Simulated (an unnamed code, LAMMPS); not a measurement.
**What do other settings change for amorphous Hg33S25Se8 (66 atoms)?**

Density of this cell: 7.67 g/cm³. The cell holds 66 atoms: 33 Hg, 25 S and 8 Se. Its edges and angles: a = 12.034 Å, b = 12.034 Å, c = 12.034 Å, α = 90.0°, β = 90.0°, γ = 90.0°. 66 atoms (33 Hg, 25 S, 8 Se) placed at random at 7.67 g/cm³, melted at 2500 K for 10 ps at fixed volume with the Stillinger-Weber II-VI potential (Zhou et al., Phys. Rev. B 88, 085309 (2013)). Quenched from 2500 K to 500 K at 30 K/ps and fixed volume, held 5 ps, then minimised at fixed cell.

Geometry: as built.

Reference run: Kohn-Sham DFT, PBE, PAW (set soft_2, large core), plane waves (unnamed code), cutoff 420 eV, Γ point, gaussian smearing of 0.025 eV.

- r.m.s. force component: 0.346 eV/Å
- pressure: 0.1203 GPa
- spacing of highest filled and lowest empty level: 0.0311 eV
- SCF cycles: 15
- time: 22 s on 4 threads of Intel Xeon Platinum 8488C (Sapphire Rapids), shared host

Q: Estimate how much each variant changes the results, and its time and memory.
- functional RPBE
- functional revPBE
- support functions medium
- basis.ecutwfc = "400 eV"

Each row is set against the plane-wave reference (Kohn-Sham DFT, PBE, PAW (set soft_2, large core), plane waves; r.m.s. force component 0.346 eV/Å). Energies are set beside the reference only for runs with its functional, potentials and electron count. Times are for 4 threads of Intel Xeon Platinum 8488C (Sapphire Rapids), shared host. The reference's time includes grids, which some other runs skip.

| run | Δ force, r.m.s. (meV/Å) | share of r.m.s. force (%) | Δ energy (meV/atom) | Δ pressure (GPa) | cycles | time | host memory (GiB) |
| --- | --- | --- | --- | --- | --- | --- | --- |
| reference | - | - | - | - | 15 | 22 s | 2.2 |
| functional RPBE | 22.5 | 6.51 | - | 2.07 | 16 | 22 s | 2.2 |
| functional revPBE | 15.9 | 4.59 | - | 1.51 | 16 | 22 s | 2.2 |
| support functions medium | 0.838 | 0.242 | -1.39 | 0.0115 | 22 | 2.7 min | 3.1 |
| basis.ecutwfc = "400 eV" | 0.113 | 0.0326 | 0.366 | 0.0025 | 15 | 18 s | 2.1 |

Among the changes of functional, dispersion, potentials or spin set against this reference, functional RPBE moves the forces most, by 23 meV/Å r.m.s. (6.5 %). Among numerical settings the force difference runs from 0.11 meV/Å (basis.ecutwfc = "400 eV") to 0.84 meV/Å (support functions medium). At 66 atoms the run with support functions medium takes roughly 7.3 times the time of plane waves (whose run also made extra analyses, so the like-for-like ratio is larger), in 22 SCF cycles against 15. Differences between support functions and plane waves include what basis error the plane-wave run still has. 

[Hosts, paths, dates, database ids (printed as entryN), source tags and the programs' standing remarks are cut or masked in the printed files.]
